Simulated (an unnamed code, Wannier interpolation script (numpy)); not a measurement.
# MnGa: cost and accuracy of the Hall conductivities

Cheaper and tighter settings are run for MnGa. Which results move, and what do they cost?

Calculated with the unnamed code; PBE, plane waves, spinors with spin–orbit coupling; Wannier interpolation.

Most raw output is cut from this account.

## (1) Starting point

The structure is hexagonal, space group P-6m2 (No. 187). The conventional cell has a = 2.747 Å, b = 2.747 Å, c = 4.119 Å, α = 90.00°, β = 90.00°, γ = 120.00°. Mn has 6 Ga at 2.60 Å and 6 Mn at 2.75 Å nearest. Nearest to Ga lie 6 Mn at 2.60 Å and 6 Ga at 2.75 Å. Farther neighbours are not listed.

The cell is taken from the Materials Project. The cell comes from a database of computed structures and need not be a phase that has been made.

## (2) SCF on spinors, the unnamed code

Anomalous and spin Hall currents need spin–orbit coupling here, so the states are spinors from the start. The run fixes the density and the energy scale for the windows of the Wannier step. With the coupling on, the direction of the moments lowers the symmetry and decides which components may be finite. A path through the zone is solved too, as a test for the model.

Starting order: parallel moments, majority spin along (0.00, 0.00, 1.00).

Contents of input.yaml:

```yaml
crystal:
  lattice:
    - [2.7474042958, 0.0, 0.0]
    - [-1.3737021479, 2.3793219146, 0.0]
    - [0.0, 0.0, 4.118838]
  atoms:
    - { symbol: Mn, position: [0.0, 0.0, 0.0], spin: 3.5, spin_axis: [0.0, 0.0, 1.0] }
    - { symbol: Ga, position: [0.33333333, 0.66666667, 0.5] }
kpoints:
  mp_grid: { grid: [7, 7, 4] }
  band_path:
    path:
      - [0.0, 0.0, 0.0]
      - [0.5, 0.0, 0.0]
      - [0.3333333333, 0.3333333333, 0.0]
      - [0.0, 0.0, 0.0]
      - [0.0, 0.0, 0.5]
      - [0.5, 0.0, 0.5]
    npoints: 15
scf:
  occupations: { method: fermi_dirac, width: 0.05 }
  n_extra_bands: 18
  max_iter: 120
hamiltonian:
  xc: pbe
  pseudopotentials: { kind: nc_fr }
magnetization:
  noncollinear: true
  spin_orbit: true
basis:
  ecutwfc: 910.0
output:
  write_bands: true
  eigenvalues: true
checkpoint:
  write: ck
```

Command:

```sh
$ dft run input.yaml --threads 2 --pin off --max-ram 5120MiB --backend cpu --events-out ev --progress --plain --runs-dir out
```

Run time: 33 s. Hardware: 2 threads of Arm Neoverse V2, shared host; peak memory 0.51 GiB.

Numbers from this step:

| Item | Value |
| --- | --- |
| Fermi energy | 15.98 eV |
| magnetization | 2.177 μB |

The run ends ferromagnetic, in the typed pattern.

The cutoff lies under the one recommended for these potentials, to save time; total energies need not be converged at it.

## (3) Overlaps and projections

Hall sums need up to millions of k-points, far too many to solve directly. Wannier functions carry the Hamiltonian from a coarse mesh to any point. States in the frozen window are kept exactly on the mesh, and the wide outer window gives the s and p orbitals states to project on.

Trial orbitals: Mn 4s, Mn 4p, Mn 3d, Ga 4s and Ga 4p (26 spinor functions). The windows are counted from the Fermi energy of the run before: outer to 44.0 eV above it, frozen to 2.0 eV.

input.yaml, the sections that differ from step 2:

```yaml
kpoints:
  mp_grid: { grid: [7, 7, 4] }
checkpoint:
  read: ck
  post_process_only: true
output:
  wannier:
    kmesh: [5, 5, 3]
    projections:
      - { species: Mn, l: s, shell: 4 }
      - { species: Mn, l: p, shell: 4 }
      - { species: Mn, l: d, shell: 3 }
      - { species: Ga, l: s, shell: 4 }
      - { species: Ga, l: p, shell: 4 }
    seedname: w
    disentanglement:
      window: [4.46, 59.94]
      frozen_window: [4.46, 17.98]
      conv_tol: 1.0e-07
      mix: 1.0
    minimise: true
    conv_tol: 1.0e-05
    max_iter: 1500
    write_tb: true
    ahc: { kmesh: [20, 20, 12], sigma_tolerance_s_per_cm: 50.0 }
# crystal, scf, hamiltonian, magnetization, basis: as in step 2
```

It took 80 s on 2 threads; peak memory 0.75 GiB; 2.6 min of CPU time.

Numbers from this step:

```
gauge-invariant spread                         : 17.59 Å²
total spread                                   : 22.26 Å²
line searches of the spread                    : 132
subspace iterations                            : 621
mean miss of frozen states between mesh points : 0.01212 eV
```

The run warns that some states missed the solver's threshold; the test on the path below shows whether that reached the model.

## (4) Interpolation on dense meshes

Now the model is summed over the zone. Several meshes show the convergence; the finer ones use the symmetry of the state to skip equivalent points.

A script picks the subspace from the projections, lowers the spread by a short descent, and takes spin and orbital operators from the orthonormalised projections. Pairs of states closer than 0.02 eV are damped in the spin and orbital sums (the key broadening serves the optics alone). Meshes are rounded to multiples of the Wannier mesh, and the results are averaged over the point group, which imposes its zeros and equalities. The tops of the windows are set anew from the energies on the Wannier mesh. Vectors are given as (σ_yz, σ_zx, σ_xy). The axis is that of the majority spin, which the programs print as a positive magnetization (up less down electrons); the magnetic moment of electrons points against their spin, so papers that count along it give the other sign.

Contents of berry.in:

```
seed = w
model = projections
fermi_energy = 15.97512
temperature = 100
threads = 2
electrons = 10
moments = -0.000 0.000 2.165  -0.000 -0.000 -0.058
meshes = 25 25 15  50 50 30  75 75 45
reduce_mesh = true
outer_window = 4.46 58.38
frozen_window = 4.46 17.98
subspace_iterations = 15
spread_steps = 150
start = atomic
broadening = 0.1
plane = -0.5 -0.5 -0.0  1 0 0  0 1 0
plane_points = 61
node_window = 0.2
node_mesh = 14
tight_binding_limit = true
bands_file = bands.tsv
path = 0 0 0  0.5 -0 0  0.33333333 0.33333333 0  0 0 0  0 0 0.5  0.5 -0 0.5
check_window = 1.5
```

Command:

```sh
$ python berry.py berry.in
```

Wall time 48 s (2 threads); peak memory 0.35 GiB.

Counting electrons on the dense mesh moves the Fermi energy by -44 meV from the typed one; the mesh and smearing of the self-consistent run and the miss of the model all enter. All sums of the script use the moved value.

The model follows the run's bands within 1.5 eV of the Fermi energy to 46 meV r.m.s. and 306 meV at worst, inside the 50 and 400 meV that were set as limits.

On the meshes from coarse to fine the Hall conductivity along the spin axis at 100 K reads -425, -273 and -292 S/cm. The last step changes it by about 6 %.

On the meshes from coarse to fine the spin Hall component z:xy at 100 K reads -32, -29 and -42 (hbar/e) S/cm. The last step changes it by about 30 %, so the sum is not converged.

T = 100 K, mesh [75, 75, 45]. Anomalous Hall conductivity, xy against shift of the Fermi energy, zero at the neutral filling:

| shift of the Fermi energy (eV) | anomalous Hall conductivity, xy (S/cm) |
| --- | --- |
| -1.50 | 785 |
| -1.40 | 396 |
| -1.30 | 396 |
| -1.20 | 87.6 |
| -1.10 | -180 |
| -1.00 | -152 |
| -0.90 | -352 |
| -0.80 | -384 |
| -0.65 | -183 |
| -0.55 | -69.8 |
| -0.45 | -148 |
| -0.35 | -185 |
| -0.25 | -190 |
| -0.15 | -176 |
| -0.05 | -236 |
| 0.00 | -292 |
| 0.05 | -369 |
| 0.15 | -611 |
| 0.25 | -244 |
| 0.35 | -331 |
| 0.45 | -566 |
| 0.55 | -1134 |
| 0.65 | -882 |
| 0.80 | -368 |
| 0.90 | -311 |
| 1.00 | -265 |
| 1.10 | -272 |
| 1.20 | -378 |
| 1.30 | -1926 |
| 1.40 | -343 |
| 1.50 | -429 |

T = 100 K, mesh [75, 75, 45]. The spin Hall conductivity, z:xy by shift of the Fermi energy, zero at the neutral filling:

shift of the Fermi energy (eV), spin Hall conductivity, z:xy ((hbar/e) S/cm) and a bar from the least value:
```
    -1.50       -520 
    -1.40       -263 #############
    -1.30       -138 ###################
    -1.20       -108 ####################
    -1.10        -94 #####################
    -1.00        -57 #######################
    -0.90         52 ############################
    -0.80         51 ############################
    -0.65        -74 ######################
    -0.55        -67 ######################
    -0.45         28 ###########################
    -0.35        -50 #######################
    -0.25        -41 #######################
    -0.15        -35 ########################
    -0.05        -47 #######################
     0.00        -42 #######################
     0.05        -10 #########################
     0.15        -38 ########################
     0.25        -39 #######################
     0.35        -54 #######################
     0.45        -88 #####################
     0.55       -253 #############
     0.65       -143 ##################
     0.80         24 ###########################
     0.90         44 ############################
     1.00         47 ############################
     1.10         33 ###########################
     1.20         48 ############################
     1.30         95 ##############################
     1.40        -25 ########################
     1.50        -35 ########################
```

## (5) The state with spin–orbit coupling, the unnamed code

The chain is run anew with the cutoff, the self-consistent mesh, the Wannier mesh and the top of the frozen window raised together, so their effects aren't told apart.

Starting order: parallel moments, majority spin along (0.00, 0.00, 1.00).

input.yaml, the sections that differ from step 3:

```yaml
kpoints:
  mp_grid: { grid: [9, 9, 5] }
  band_path:
    path:
      - [0.0, 0.0, 0.0]
      - [0.5, 0.0, 0.0]
      - [0.3333333333, 0.3333333333, 0.0]
      - [0.0, 0.0, 0.0]
      - [0.0, 0.0, 0.5]
      - [0.5, 0.0, 0.5]
    npoints: 15
basis:
  ecutwfc: 1040.0
output:
  write_bands: true
  eigenvalues: true
checkpoint:
  write: ck
# crystal, scf, hamiltonian, magnetization: as in step 3
```

Command:

```sh
$ dft run input.yaml --threads 2 --pin off --max-ram 5120MiB --backend cpu --events-out ev --progress --plain --runs-dir out
```

The job ended after 57 s (2 threads; peak memory 0.62 GiB; 1.9 min of CPU time).

This step gave:

```yaml
fermi_energy: 15.91 eV
magnetization: 2.100 μB
```

The run ends ferromagnetic, in the typed pattern.

Against the run before, the free energy moves by -301 meV an atom.

## (6) Overlaps and projections

The Wannier step is made anew for this run.

Trial orbitals: Mn 4s, Mn 4p, Mn 3d, Ga 4s and Ga 4p (26 spinor functions). The windows are counted from the Fermi energy of the run before: outer to 44.0 eV above it, frozen to 3.0 eV.

input.yaml, the sections that differ from step 5:

```yaml
kpoints:
  mp_grid: { grid: [9, 9, 5] }
checkpoint:
  read: ck
  post_process_only: true
output:
  wannier:
    kmesh: [6, 6, 4]
    projections:
      - { species: Mn, l: s, shell: 4 }
      - { species: Mn, l: p, shell: 4 }
      - { species: Mn, l: d, shell: 3 }
      - { species: Ga, l: s, shell: 4 }
      - { species: Ga, l: p, shell: 4 }
    seedname: w
    disentanglement:
      window: [4.47, 59.87]
      frozen_window: [4.47, 18.91]
      conv_tol: 1.0e-07
      mix: 1.0
    minimise: true
    conv_tol: 1.0e-05
    max_iter: 1500
    write_tb: true
    ahc: { kmesh: [18, 18, 12], sigma_tolerance_s_per_cm: 25.0 }
# crystal, scf, hamiltonian, magnetization, basis: as in step 5
```

Run time: 2.5 min. Hardware: 2 threads; peak memory 1.4 GiB; 5 min of CPU time.

This step gave:

| Item | Value |
| --- | --- |
| gauge-invariant spread | 18.71 Å² |
| total spread | 23.92 Å² |
| line searches of the spread | 66 |
| subspace iterations | 370 |
| mean miss of frozen states between mesh points | 0.01367 eV |

The run warns that some states missed the solver's threshold; the test on the path below shows whether that reached the model.

## (7) Sums over the zone

The script again builds its own model from the overlaps and sums it.

Contents of berry.in:

```
seed = w
model = projections
fermi_energy = 15.91189
temperature = 100
threads = 2
electrons = 10
moments = -0.000 0.000 2.081  -0.000 0.000 -0.051
meshes = 24 24 16  48 48 32  72 72 48
reduce_mesh = true
outer_window = 4.47 59.00
frozen_window = 4.47 18.91
subspace_iterations = 15
spread_steps = 150
start = atomic
broadening = 0.05
plane = -0.5 -0.5 -0.0  1 0 0  0 1 0
plane_points = 61
node_window = 0.2
node_mesh = 14
tight_binding_limit = true
bands_file = bands.tsv
path = 0 0 0  0.5 -0 0  0.33333333 0.33333333 0  0 0 0  0 0 0.5  0.5 -0 0.5
check_window = 1.5
```

Command:

```sh
$ python berry.py berry.in
```

Run time: 62 s. Hardware: 2 threads; peak memory 0.65 GiB.

The model follows the run's bands within 1.5 eV of the Fermi energy to 13 meV r.m.s. and 126 meV at worst, inside the 50 and 400 meV that were set as limits.

On the meshes from coarse to fine the Hall conductivity along the spin axis at 100 K reads -325, -238 and -263 S/cm. The last step changes it by about 9 %.

On the meshes from coarse to fine the spin Hall component z:xy at 100 K reads -17, -28 and -36 (hbar/e) S/cm. The last step changes it by about 24 %, so the sum is not converged.

## (8) The state with spin–orbit coupling, the unnamed code

Starting order: parallel moments, majority spin along (0.00, 0.00, 1.00).

input.yaml, the sections that differ from step 6:

```yaml
kpoints:
  mp_grid: { grid: [11, 11, 7] }
  band_path:
    path:
      - [0.0, 0.0, 0.0]
      - [0.5, 0.0, 0.0]
      - [0.3333333333, 0.3333333333, 0.0]
      - [0.0, 0.0, 0.0]
      - [0.0, 0.0, 0.5]
      - [0.5, 0.0, 0.5]
    npoints: 15
basis:
  ecutwfc: 1310.0
output:
  write_bands: true
  eigenvalues: true
checkpoint:
  write: ck
# crystal, scf, hamiltonian, magnetization: as in step 6
```

Command:

```sh
$ dft run input.yaml --threads 2 --pin off --max-ram 5120MiB --backend cpu --events-out ev --progress --plain --runs-dir out
```

Run time: 2 min. Hardware: 2 threads; peak memory 1 GiB.

Read from the output:

```yaml
fermi_energy: 15.91 eV
magnetization: 2.303 μB
```

The run ends ferromagnetic, in the typed pattern.

Against the run before, the free energy moves by -45 meV an atom.

## (9) Overlaps and projections

Trial orbitals: Mn 4s, Mn 4p, Mn 3d, Ga 4s and Ga 4p (26 spinor functions). The windows are counted from the Fermi energy of the run before: outer to 44.0 eV above it, frozen to 4.0 eV.

input.yaml, the sections that differ from step 8:

```yaml
kpoints:
  mp_grid: { grid: [11, 11, 7] }
checkpoint:
  read: ck
  post_process_only: true
output:
  wannier:
    kmesh: [7, 7, 4]
    projections:
      - { species: Mn, l: s, shell: 4 }
      - { species: Mn, l: p, shell: 4 }
      - { species: Mn, l: d, shell: 3 }
      - { species: Ga, l: s, shell: 4 }
      - { species: Ga, l: p, shell: 4 }
    seedname: w
    disentanglement:
      window: [4.48, 59.87]
      frozen_window: [4.48, 19.91]
      conv_tol: 1.0e-07
      mix: 0.5
    minimise: true
    conv_tol: 1.0e-05
    max_iter: 1500
    write_tb: true
    ahc: { kmesh: [21, 21, 12], sigma_tolerance_s_per_cm: 50.0 }
# crystal, scf, hamiltonian, magnetization, basis: as in step 8
```

Run time: 4 min. Hardware: 2 threads; peak memory 2.4 GiB; 7.8 min of CPU time.

Read from the output:

```yaml
gauge_invariant_spread: 19.50 Å²
total_spread: 25.05 Å²
line_searches_of_the_spread: 96
subspace_iterations: 335
mean_miss_of_frozen_states_between_mesh_points: 0.01270 eV
```

The run warns that some states missed the solver's threshold; the test on the path below shows whether that reached the model.

## (10) Berry-phase sums

Contents of berry.in:

```
seed = w
model = projections
fermi_energy = 15.91242
temperature = 100
threads = 2
electrons = 10
moments = 0.000 -0.000 2.265  0.000 0.000 -0.047
meshes = 21 21 12  49 49 28  77 77 44
reduce_mesh = true
outer_window = 4.48 59.00
frozen_window = 4.48 19.91
subspace_iterations = 15
spread_steps = 150
start = atomic
broadening = 0.1
plane = -0.5 -0.5 -0.0  1 0 0  0 1 0
plane_points = 61
node_window = 0.2
node_mesh = 14
tight_binding_limit = true
bands_file = bands.tsv
path = 0 0 0  0.5 -0 0  0.33333333 0.33333333 0  0 0 0  0 0 0.5  0.5 -0 0.5
check_window = 1.5
```

Command:

```sh
$ python berry.py berry.in
```

Run time: 66 s. Hardware: 2 threads; peak memory 0.86 GiB.

The model follows the run's bands within 1.5 eV of the Fermi energy to 14 meV r.m.s. and 72 meV at worst, inside the 50 and 400 meV that were set as limits.

On the meshes from coarse to fine the Hall conductivity along the spin axis at 100 K reads -257, -306 and -283 S/cm. The last step changes it by about 8 %.

On the meshes from coarse to fine the spin Hall component z:xy at 100 K reads -27, -18 and -16 (hbar/e) S/cm. The value is small, and the last step changes it by about 2.

## (11) Trends

| run | Hall conductivity along the spin axis (S/cm) | spin Hall conductivity ((hbar/e) S/cm) | miss along the path near the Fermi energy, r.m.s. (eV) | core-minutes |
| --- | --- | --- | --- | --- |
| 910 eV, SCF 7×7×4, Wannier 5×5×3 | -292 | -42 | 0.0456 | 5.4 |
| 1040 eV, SCF 9×9×5, Wannier 6×6×4 | -263 | -36 | 0.0129 | 9.1 |
| 1310 eV, SCF 11×11×7, Wannier 7×7×4 | -283 | -16 | 0.0144 | 14 |

The runs together. Table of anomalous Hall conductivity by shift of the Fermi energy, zero at the neutral filling:

| shift of the Fermi energy (eV) | 910 eV, SCF 7×7×4, Wannier 5×5×3 (S/cm) | 1040 eV, SCF 9×9×5, Wannier 6×6×4 (S/cm) | 1310 eV, SCF 11×11×7, Wannier 7×7×4 (S/cm) |
| --- | --- | --- | --- |
| -1.50 | 785 | 778 | 624 |
| -1.40 | 396 | 537 | 400 |
| -1.35 | 399 | 611 | 294 |
| -1.25 | 134 | 222 | 48.5 |
| -1.20 | 87.6 | 45.2 | -12.4 |
| -1.10 | -180 | -237 | -439 |
| -1.00 | -152 | -121 | -236 |
| -0.95 | -336 | -272 | -390 |
| -0.85 | -561 | -456 | -517 |
| -0.75 | -269 | -238 | -171 |
| -0.70 | -215 | -166 | -187 |
| -0.60 | -188 | -112 | -136 |
| -0.55 | -69.8 | -91.7 | -93.4 |
| -0.45 | -148 | -165 | -194 |
| -0.35 | -185 | -133 | -120 |
| -0.30 | -185 | -169 | -194 |
| -0.20 | -183 | -211 | -190 |
| -0.10 | -205 | -236 | -227 |
| -0.05 | -236 | -301 | -259 |
| 0.00 | -292 | -263 | -283 |
| 0.05 | -369 | -392 | -324 |
| 0.10 | -421 | -528 | -421 |
| 0.20 | -354 | -297 | -478 |
| 0.30 | -282 | -510 | -407 |
| 0.35 | -331 | -692 | -399 |
| 0.45 | -566 | -1152 | -472 |
| 0.55 | -1134 | -956 | -761 |
| 0.60 | -1172 | -705 | -964 |
| 0.70 | -568 | 152 | -748 |
| 0.75 | -437 | -298 | -453 |
| 0.85 | -318 | -222 | -253 |
| 0.95 | -267 | -508 | -195 |
| 1.00 | -265 | -356 | -190 |
| 1.10 | -272 | -222 | -218 |
| 1.20 | -378 | -247 | -212 |
| 1.25 | -227 | -230 | -228 |
| 1.35 | -323 | -379 | -164 |
| 1.40 | -343 | -235 | -300 |
| 1.50 | -429 | -208 | -294 |

## (12) What came out

| Quantity | Value |
| --- | --- |
| Hall conductivity along the spin axis, 910 eV, SCF 7×7×4, Wannier 5×5×3 | -292 S/cm |
| Hall conductivity along the spin axis, 1040 eV, SCF 9×9×5, Wannier 6×6×4 | -263 S/cm |
| Hall conductivity along the spin axis, 1310 eV, SCF 11×11×7, Wannier 7×7×4 | -283 S/cm |

What this shows: From the first to the last of the runs compared the Hall conductivity along the spin axis goes from -292 to -283 S/cm, at 2.6 times the cost; the last two runs differ by about 20, less than the last mesh step of their own sums (25), so at the Fermi energy no effect of these settings is shown. In doubt for 910 eV, SCF 7×7×4, Wannier 5×5×3: the spin Hall value (not converged in the mesh; on the coarsest mesh the averaging over the point group removed a part that isn't small against it). In doubt for 1040 eV, SCF 9×9×5, Wannier 6×6×4: the spin Hall value (not converged in the mesh; on the coarsest mesh the averaging over the point group removed a part that isn't small against it). In doubt for 1310 eV, SCF 11×11×7, Wannier 7×7×4: the spin Hall value (on the coarsest mesh the averaging over the point group removed a part that isn't small against it). The spin Hall value goes -42? → -36? → -16? (? marks a value in doubt). The net moment goes 2.18 → 2.10 → 2.30 μB, and the miss along the path 46 → 13 → 14 meV. Only the intrinsic part is computed; wherever there are carriers, scattering adds side-jump and skew parts of either sign. The typed magnetic state was kept; it was not shown to be the lowest, and a real sample may order otherwise. The cell comes from a database of computed structures and need not be a phase that has been made.

[Logs and program files are shortened in this print: banners, set-up blocks, solver, clock and traceback lines can be left out without a mark of their own.]

[Logs are printed without paths, hosts, clocks, repeated set-up lines and the standing remarks that a program may print on its own settings, such as how far it seeks lower states.]

[Hosts, paths, dates, database ids (printed as entryN), source tags and the programs' standing remarks are cut or masked in the printed files.]

[Where a cell is said to come from a database of computed structures, the database is the Materials Project.]

[Lattice constants of own cells that a recipe calls measured were typed without a cited source.]
